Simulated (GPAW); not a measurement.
Two runs on AgRhO2 (R-3m).

```xyz
4
Lattice="1.5592 0.9002 6.3331 -1.5592 0.9002 6.3331 0.0000 -1.8004 6.3331" Properties=species:S:1:pos:R:3 pbc="T T T"
Ag    0.0000    0.0000    0.0000
Rh    0.0000    0.0000    9.4997
O     0.0000    0.0000   16.8520
O     0.0000    0.0000    2.1474
```

The cell and positions are those that the Materials Project relaxed with its own functionals (PBE, PBE+U or r2SCAN), kept fixed.

The first (GPAW, G0W0 on LDA, PAW, 4×4×4 mesh, 83 bands, screening to 78 eV, Godby-Needs plasmon pole) moved the gap on the mesh from 0.59 eV to 1.03 eV.

Q: What gap does the second give (GPAW, G0W0 on LDA, PAW, 4×4×4 mesh, 83 bands, screening to 78 eV, full frequency, Hilbert transform)?

1.04 eV, that is +0.02 eV from the first. These two treatments agree here; that need not hold for other pole counts or grids.

These stock PAW sets were not made for GW.

In the G0W0 run levels were corrected at 3 k points alone, so a gap called «on the mesh» is the least over those, and an edge elsewhere would be missed.

Wall times in the study that this comes from, which may hold more runs than are used here (GPAW, LDA, AgRhO2, 4 atoms, cutoff 600 eV), all on 4 MPI ranks of Arm Neoverse V1, shared host:

| run | k-mesh | bands | screening cutoff | frequencies | wall time |
| --- | --- | --- | --- | --- | --- |
| SCF | 8×8×8 | – | – | – | 70 s |
| states at fixed density | 4×4×4 | 189 | – | – | 51 s |
| G0W0 | 4×4×4 | 83 | 78 eV | plasmon pole | 3.8 min |
| G0W0 | 4×4×4 | 83 | 78 eV | full frequency | 3.8 min |

Each time is that of one step. Some steps read the files of earlier runs, which need not all be listed here.

[Paths, hosts, dates, memory and timing lines, banners, echoed tables and standing remarks are left out of the program output.]

[Logs are printed without paths, hosts, clocks, repeated set-up lines and the standing remarks that a program may print on its own settings, such as how far it seeks lower states.]

[Runs of the session that timed out or met a known fault of the program may be left out.]

[Hosts, paths, dates, database ids (printed as entryN), source tags and the programs' standing remarks are cut or masked in the printed files.]
